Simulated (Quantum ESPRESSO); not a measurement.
# AlAs: the gap against the share of exact exchange

How does the gap of AlAs depend on the share of exact exchange in a hybrid functional?

Calculated with Quantum ESPRESSO 7.5; DFT PBE, scalar-relativistic, plane waves, PseudoDojo norm-conserving pseudopotentials, table sr-pbe-0.4.1-standard, in the first sound run; inputs show where later runs differ.

**1. Set-up**

It takes space group F-43m (No. 216, cubic). Conventional cell: a = 5.661 Å, b = 5.661 Å, c = 5.661 Å, α = 90.00°, β = 90.00°, γ = 90.00°. Al has 4 As at 2.45 Å nearest. As has 4 Al at 2.45 Å nearest. Farther neighbours are not listed.

Coordinates:

```cif
data_structure
_symmetry_space_group_name_H-M 'P 1'
_symmetry_Int_Tables_number 1
_cell_length_a 4.0028
_cell_length_b 4.0028
_cell_length_c 4.0028
_cell_angle_alpha 60.000
_cell_angle_beta 60.000
_cell_angle_gamma 60.000
_cell_volume 45.35
loop_
_atom_site_label
_atom_site_type_symbol
_atom_site_fract_x
_atom_site_fract_y
_atom_site_fract_z
_atom_site_occupancy
Al1 Al 0.00000 0.00000 0.00000 1
As2 As 0.75000 0.75000 0.75000 1
```

**2. Ground state**

The semilocal ground state, on a finer mesh, as the point of departure.

scf.in

```
&CONTROL
  calculation = 'scf'
  prefix      = 'x'
  outdir      = './tmp'
  pseudo_dir  = './pseudo'
  tprnfor     = .true.
  tstress     = .true.
/
&SYSTEM
  ibrav       = 0
  nat         = 2
  ntyp        = 2
  ecutwfc     = 84.0
  occupations = 'fixed'
  nbnd        = 11
/
&ELECTRONS
  conv_thr         = 1.0d-12
  mixing_beta      = 0.7
  electron_maxstep = 100
/
ATOMIC_SPECIES
 Al     26.9815  Al.upf
 As     74.9216  As.upf
CELL_PARAMETERS angstrom
     0.000000000    2.830400000    2.830400000
     2.830400000    0.000000000    2.830400000
     2.830400000    2.830400000    0.000000000
ATOMIC_POSITIONS crystal
 Al     0.000000000   0.000000000   0.000000000
 As     0.750000000   0.750000000   0.750000000
K_POINTS automatic
 8 8 8 0 0 0
```

Command:

```console
OMP_NUM_THREADS=1 mpirun -n 4 pw.x -nk 4 -in scf.in > scf.out
```

What it wrote:

```text
Program PWSCF v.7.5

     This program is part of the open-source Quantum ESPRESSO suite
     for quantum simulation of materials; please cite
         "P. Giannozzi et al., J. Phys.:Condens. Matter 21 395502 (2009);
         "P. Giannozzi et al., J. Phys.:Condens. Matter 29 465901 (2017);
         "P. Giannozzi et al., J. Chem. Phys. 152 154105 (2020);
     in publications or presentations arising from this work. More details at

     Message from routine setup:
     using ibrav=0 with symmetry is DISCOURAGED, use correct ibrav instead

     G-vector sticks info
     --------------------
     sticks:   dense  smooth     PW     G-vecs:    dense   smooth      PW
     Sum        1333    1333    379                31879    31879    5029

     Using Slab Decomposition

     bravais-lattice index     =            0
     lattice parameter (alat)  =       7.5642  a.u.
     unit-cell volume          =     306.0343 (a.u.)^3
     number of atoms/cell      =            2
     number of atomic types    =            2
     number of electrons       =        18.00
     number of Kohn-Sham states=           11
     kinetic-energy cutoff     =      84.0000  Ry
     charge density cutoff     =     336.0000  Ry
     scf convergence threshold =      1.0E-12
     mixing beta               =       0.7000
     number of iterations used =            8  plain     mixing
     Exchange-correlation= PBE
                           (   1   4   3   4   0   0   0)

     celldm(1)=   7.564177  celldm(2)=   0.000000  celldm(3)=   0.000000
     celldm(4)=   0.000000  celldm(5)=   0.000000  celldm(6)=   0.000000

     crystal axes: (cart. coord. in units of alat)
               a(1) = (   0.000000   0.707107   0.707107 )
               a(2) = (   0.707107   0.000000   0.707107 )
               a(3) = (   0.707107   0.707107   0.000000 )

     reciprocal axes: (cart. coord. in units 2 pi/alat)
               b(1) = ( -0.707107  0.707107  0.707107 )
               b(2) = (  0.707107 -0.707107  0.707107 )
               b(3) = (  0.707107  0.707107 -0.707107 )

     PseudoPot. # 1 for Al read from file:
     ./pseudo/Al.upf
     Pseudo is Norm-conserving + core correction, Zval =  3.0
     Using radial grid of 1876 points,  6 beta functions with:
                l(1) =   0
                l(2) =   0
                l(3) =   1
                l(4) =   1
                l(5) =   2
                l(6) =   2

     PseudoPot. # 2 for As read from file:
     ./pseudo/As.upf
     Pseudo is Norm-conserving + core correction, Zval = 15.0
     Using radial grid of 1358 points,  6 beta functions with:
                l(1) =   0
                l(2) =   0
                l(3) =   1
                l(4) =   1
                l(5) =   2
                l(6) =   2

     atomic species   valence    mass     pseudopotential
     Al                3.00    26.98150     Al( 1.00)
     As               15.00    74.92160     As( 1.00)

     24 Sym. Ops. (no inversion) found

   Cartesian axes

     site n.     atom                  positions (alat units)
         1        Al     tau(   1) = (   0.0000000   0.0000000   0.0000000  )
         2        As     tau(   2) = (   1.0606602   1.0606602   1.0606602  )

     number of k points=    29
                       cart. coord. in units 2pi/alat
        k(    1) = (   0.0000000   0.0000000   0.0000000), wk =   0.0039062
        k(    2) = (   0.0883883   0.0883883  -0.0883883), wk =   0.0312500
        k(    3) = (   0.1767767   0.1767767  -0.1767767), wk =   0.0312500
        k(    4) = (   0.2651650   0.2651650  -0.2651650), wk =   0.0312500
        k(    5) = (  -0.3535534  -0.3535534   0.3535534), wk =   0.0156250
        k(    6) = (   0.1767767   0.0000000   0.0000000), wk =   0.0234375
        k(    7) = (   0.2651650   0.0883883  -0.0883883), wk =   0.0937500
        k(    8) = (   0.3535534   0.1767767  -0.1767767), wk =   0.0937500
        k(    9) = (  -0.2651650  -0.4419417   0.4419417), wk =   0.0937500
        k(   10) = (  -0.1767767  -0.3535534   0.3535534), wk =   0.0937500
        k(   11) = (  -0.0883883  -0.2651650   0.2651650), wk =   0.0937500
        k(   12) = (   0.0000000  -0.1767767   0.1767767), wk =   0.0468750
        k(   13) = (   0.3535534   0.0000000   0.0000000), wk =   0.0234375
        k(   14) = (   0.4419417   0.0883883  -0.0883883), wk =   0.0937500
        k(   15) = (  -0.1767767  -0.5303301   0.5303301), wk =   0.0937500
        k(   16) = (  -0.0883883  -0.4419417   0.4419417), wk =   0.0937500
[...]
k(   22) = (   0.3535534   0.1767767   0.0000000), wk =   0.0937500
        k(   23) = (  -0.2651650  -0.4419417   0.6187184), wk =   0.1875000
        k(   24) = (  -0.1767767  -0.3535534   0.5303301), wk =   0.0937500
        k(   25) = (  -0.1767767  -0.5303301   0.7071068), wk =   0.0937500
        k(   26) = (  -0.0883883  -0.4419417   0.6187184), wk =   0.1875000
        k(   27) = (   0.0000000  -0.3535534   0.5303301), wk =   0.0937500
        k(   28) = (  -0.7071068   0.1767767  -0.0000000), wk =   0.0468750
        k(   29) = (  -0.7071068   0.3535534   0.0000000), wk =   0.0234375

     Dense  grid:    31879 G-vectors     FFT dimensions: (  45,  45,  45)

     Initial potential from superposition of free atoms

     starting charge      17.9973, renormalised to      18.0000
     Starting wfcs are   13 randomized atomic wfcs

     per-process dynamical memory:    29.8 Mb

     Self-consistent Calculation

     iteration #  1     ecut=    84.00 Ry     beta= 0.70
     Davidson diagonalization with overlap
     ethr =  1.00E-02,  avg # of iterations =  3.5

     Threshold (ethr) on eigenvalues was too large:
     Diagonalizing with lowered threshold

     Davidson diagonalization with overlap
     ethr =  3.43E-04,  avg # of iterations =  3.0

     total energy              =    -216.82928533 Ry
     estimated scf accuracy    <       0.06365087 Ry

     iteration #  2     ecut=    84.00 Ry     beta= 0.70
     Davidson diagonalization with overlap
     ethr =  3.54E-04,  avg # of iterations =  2.0

     total energy              =    -216.83847162 Ry
     estimated scf accuracy    <       0.00612434 Ry

     iteration #  3     ecut=    84.00 Ry     beta= 0.70
     Davidson diagonalization with overlap
     ethr =  3.40E-05,  avg # of iterations =  2.9

     total energy              =    -216.83963878 Ry
     estimated scf accuracy    <       0.00034332 Ry

     iteration #  4     ecut=    84.00 Ry     beta= 0.70
     Davidson diagonalization with overlap
     ethr =  1.91E-06,  avg # of iterations =  4.8

     total energy              =    -216.83966112 Ry
     estimated scf accuracy    <       0.00001639 Ry

     iteration #  5     ecut=    84.00 Ry     beta= 0.70
     Davidson diagonalization with overlap
     ethr =  9.10E-08,  avg # of iterations =  2.6

     total energy              =    -216.83966592 Ry
     estimated scf accuracy    <       0.00000097 Ry

     iteration #  6     ecut=    84.00 Ry     beta= 0.70
     Davidson diagonalization with overlap
     ethr =  5.41E-09,  avg # of iterations =  2.2

     total energy              =    -216.83966605 Ry
     estimated scf accuracy    <       0.00000008 Ry

     iteration #  7     ecut=    84.00 Ry     beta= 0.70
     Davidson diagonalization with overlap
     ethr =  4.40E-10,  avg # of iterations =  3.6

     total energy              =    -216.83966608 Ry
     estimated scf accuracy    <       0.00000002 Ry

     iteration #  8     ecut=    84.00 Ry     beta= 0.70
     Davidson diagonalization with overlap
     ethr =  1.34E-10,  avg # of iterations =  2.0

     total energy              =    -216.83966609 Ry
     estimated scf accuracy    <          1.5E-10 Ry

     iteration #  9     ecut=    84.00 Ry     beta= 0.70
     Davidson diagonalization with overlap
     ethr =  8.08E-13,  avg # of iterations =  4.6

     total energy              =    -216.83966609 Ry
     estimated scf accuracy    <          5.0E-11 Ry

     iteration # 10     ecut=    84.00 Ry     beta= 0.70
     Davidson diagonalization with overlap
     ethr =  2.77E-13,  avg # of iterations =  2.0

     End of self-consistent calculation

          k = 0.0000 0.0000 0.0000 (  3943 PWs)   bands (ev):

   -27.9588 -27.9588 -27.9588 -27.9475 -27.9475  -5.3694   6.5003   6.5003
     6.5003   8.5462  10.7973

          k = 0.0884 0.0884-0.0884 (  3945 PWs)   bands (ev):

   -27.9587 -27.9586 -27.9586 -27.9475 -27.9475  -5.2168   5.0741   6.3395
     6.3395   9.2931  11.0795

          k = 0.1768 0.1768-0.1768 (  3966 PWs)   bands (ev):

   -27.9586 -27.9583 -27.9583 -27.9474 -27.9474  -4.7934   3.1168   6.0220
     6.0220   9.1176  11.4209

          k = 0.2652 0.2652-0.2652 (  3954 PWs)   bands (ev):

   -27.9585 -27.9580 -27.9580 -27.9474 -27.9474  -4.2460   1.5697   5.7685
     5.7685   8.7740  11.3063

          k =-0.3536-0.3536 0.3536 (  3996 PWs)   bands (ev):

   -27.9585 -27.9579 -27.9579 -27.9473 -27.9473  -3.9536   0.9349   5.6763
     5.6763   8.6444  11.1897

          k = 0.1768 0.0000 0.0000 (  3947 PWs)   bands (ev):

   -27.9589 -27.9585 -27.9585 -27.9476 -27.9474  -5.1656   5.1206   6.0022
     6.0022   9.9606  10.1557

          k = 0.2652 0.0884-0.0884 (  3965 PWs)   bands (ev):

   -27.9589 -27.9582 -27.9582 -27.9476 -27.9473  -4.8301   3.6229   5.6173
     5.6555   9.8536  10.6438

          k = 0.3536 0.1768-0.1768 (  3984 PWs)   bands (ev):

   -27.9587 -27.9580 -27.9578 -27.9476 -27.9472  -4.3099   2.0520   5.1821
     5.3954   9.5654  11.0569

          k =-0.2652-0.4419 0.4419 (  3979 PWs)   bands (ev):

   -27.9585 -27.9579 -27.9577 -27.9474 -27.9472  -3.8930   1.1198   4.8037
     5.4064   9.4268  10.9802

          k =-0.1768-0.3536 0.3536 (  3967 PWs)   bands (ev):

   -27.9584 -27.9579 -27.9578 -27.9473 -27.9473  -3.9947   1.3314   4.6635
     5.6388   9.5308  11.1264

          k =-0.0884-0.2652 0.2652 (  3971 PWs)   bands (ev):

   -27.9585 -27.9582 -27.9580 -27.9475 -27.9473  -4.4956   2.5353   4.8370
     6.0112   9.8297  11.5500

          k = 0.0000-0.1768 0.1768 (  3973 PWs)   bands (ev):

   -27.9587 -27.9585 -27.9583 -27.9475 -27.9474  -4.9725   4.0536   5.4458
     6.3361   9.9454  10.9616

          k = 0.3536 0.0000 0.0000 (  3976 PWs)   bands (ev):

   -27.9592 -27.9578 -27.9578 -27.9478 -27.9471  -4.5947   3.2902   5.1593
     5.1593   9.0913  10.2783

          k = 0.4419 0.0884-0.0884 (  3986 PWs)   bands (ev):

   -27.9591 -27.9575 -27.9575 -27.9478 -27.9469  -4.1558   2.2731   4.5416
     4.8884   9.0237  10.2752

          k =-0.1768-0.5303 0.5303 (  3983 PWs)   bands (ev):

   -27.9588 -27.9575 -27.9573 -27.9477 -27.9470  -3.7239   1.4594   3.7748
     4.8871   9.0671  11.6762

          k =-0.0884-0.4419 0.4419 (  3979 PWs)   bands (ev):

   -27.9584 -27.9578 -27.9575 -27.9475 -27.9472  -3.6618   1.3821   3.3589
     5.1529   9.3595  12.3925

          k = 0.0000-0.3536 0.3536 (  3955 PWs)   bands (ev):

[...]
k = 0.5303-0.0000 0.0000 (  3988 PWs)   bands (ev):

[...]
k =-0.0884-0.6187 0.6187 (  3990 PWs)   bands (ev):

[...]
k = 0.0000-0.5303 0.5303 (  3995 PWs)   bands (ev):

[...]
k =-0.7071 0.0000 0.0000 (  3984 PWs)   bands (ev):

[...]
k = 0.3536 0.1768 0.0000 (  3978 PWs)   bands (ev):

   -27.9589 -27.9579 -27.9578 -27.9477 -27.9471  -4.4393   2.7390   4.5492
     5.5255  10.1023  10.7781

          k =-0.2652-0.4419 0.6187 (  3980 PWs)   bands (ev):

   -27.9586 -27.9578 -27.9575 -27.9476 -27.9471  -3.9467   1.7256   3.9644
     5.1438  10.1860  10.9674

          k =-0.1768-0.3536 0.5303 (  3974 PWs)   bands (ev):

   -27.9584 -27.9579 -27.9574 -27.9475 -27.9472  -3.6923   1.2457   3.8137
     4.9605  10.1743  10.7528

          k =-0.1768-0.5303 0.7071 (  3979 PWs)   bands (ev):

   -27.9591 -27.9574 -27.9572 -27.9478 -27.9469  -3.7546   1.6899   3.9480
     4.4642   9.3117  10.2226

          k =-0.0884-0.4419 0.6187 (  3987 PWs)   bands (ev):

   -27.9587 -27.9577 -27.9570 -27.9477 -27.9470  -3.4814   1.3998   3.2994
     4.3005   9.7200  11.6199

          k = 0.0000-0.3536 0.5303 (  3987 PWs)   bands (ev):

   -27.9584 -27.9580 -27.9572 -27.9476 -27.9471  -3.5789   1.5196   3.1548
     4.6170  10.1757  11.7820

          k =-0.7071 0.1768-0.0000 (  3982 PWs)   bands (ev):

   -27.9592 -27.9572 -27.9569 -27.9479 -27.9468  -3.3902   1.2255   3.8096
     3.9637   9.0017   9.9087

          k =-0.7071 0.3536 0.0000 (  3996 PWs)   bands (ev):

   -27.9584 -27.9580 -27.9569 -27.9477 -27.9470  -3.3742   1.4191   3.3264
     3.6795  10.8319  12.1487

     highest occupied, lowest unoccupied level (ev):     6.5003    7.9396

!    total energy              =    -216.83966609 Ry
     estimated scf accuracy    <          3.5E-13 Ry

     The total energy is the sum of the following terms:
     one-electron contribution =    -135.00582601 Ry
     hartree contribution      =      74.91365674 Ry
     xc contribution           =     -49.70877077 Ry
     ewald contribution        =    -107.03872604 Ry

     convergence has been achieved in  10 iterations

     Forces acting on atoms (cartesian axes, Ry/au):

     atom    1 type  1   force =     0.00000000    0.00000000    0.00000000
     atom    2 type  2   force =    -0.00000000   -0.00000000    0.00000000

     Total force =     0.000000     Total SCF correction =     0.000000

     Computing stress (Cartesian axis) and pressure

          total   stress  (Ry/bohr**3)                   (kbar)     P=       25.65
   0.00017438   0.00000000   0.00000000           25.65        0.00        0.00
   0.00000000   0.00017438  -0.00000000            0.00       25.65       -0.00
   0.00000000  -0.00000000   0.00017438            0.00       -0.00       25.65

     Writing all to output data dir ./tmp/x.save/ :
     XML data file, charge density, pseudopotentials, collected wavefunctions

   JOB DONE.
```

The job ended after 6.4 s (4 MPI ranks of AMD EPYC 7R43, shared host; peak memory 0.08 GiB; 25 s of CPU time).

This step gave:

| Item | Value |
| --- | --- |
| free energy | -2950.2540 eV |
| energy per atom | -1475.1270 eV |
| volume per atom | 22.67 Å³ |
| pressure | 2.565 GPa |
| gap on the ground-state mesh | 1.439 eV |

At this level the gap is 1.44 eV on the k-mesh of the self-consistent run, which can miss the band edges.

(Continued in part 2 of 3.)

[Launcher and loader lines and one remark on files are left out of these logs.]

[Logs are printed without paths, hosts, clocks, repeated set-up lines and the standing remarks that a program may print on its own settings, such as how far it seeks lower states.]

[Hosts, paths, dates, database ids (printed as entryN), source tags and the programs' standing remarks are cut or masked in the printed files.]
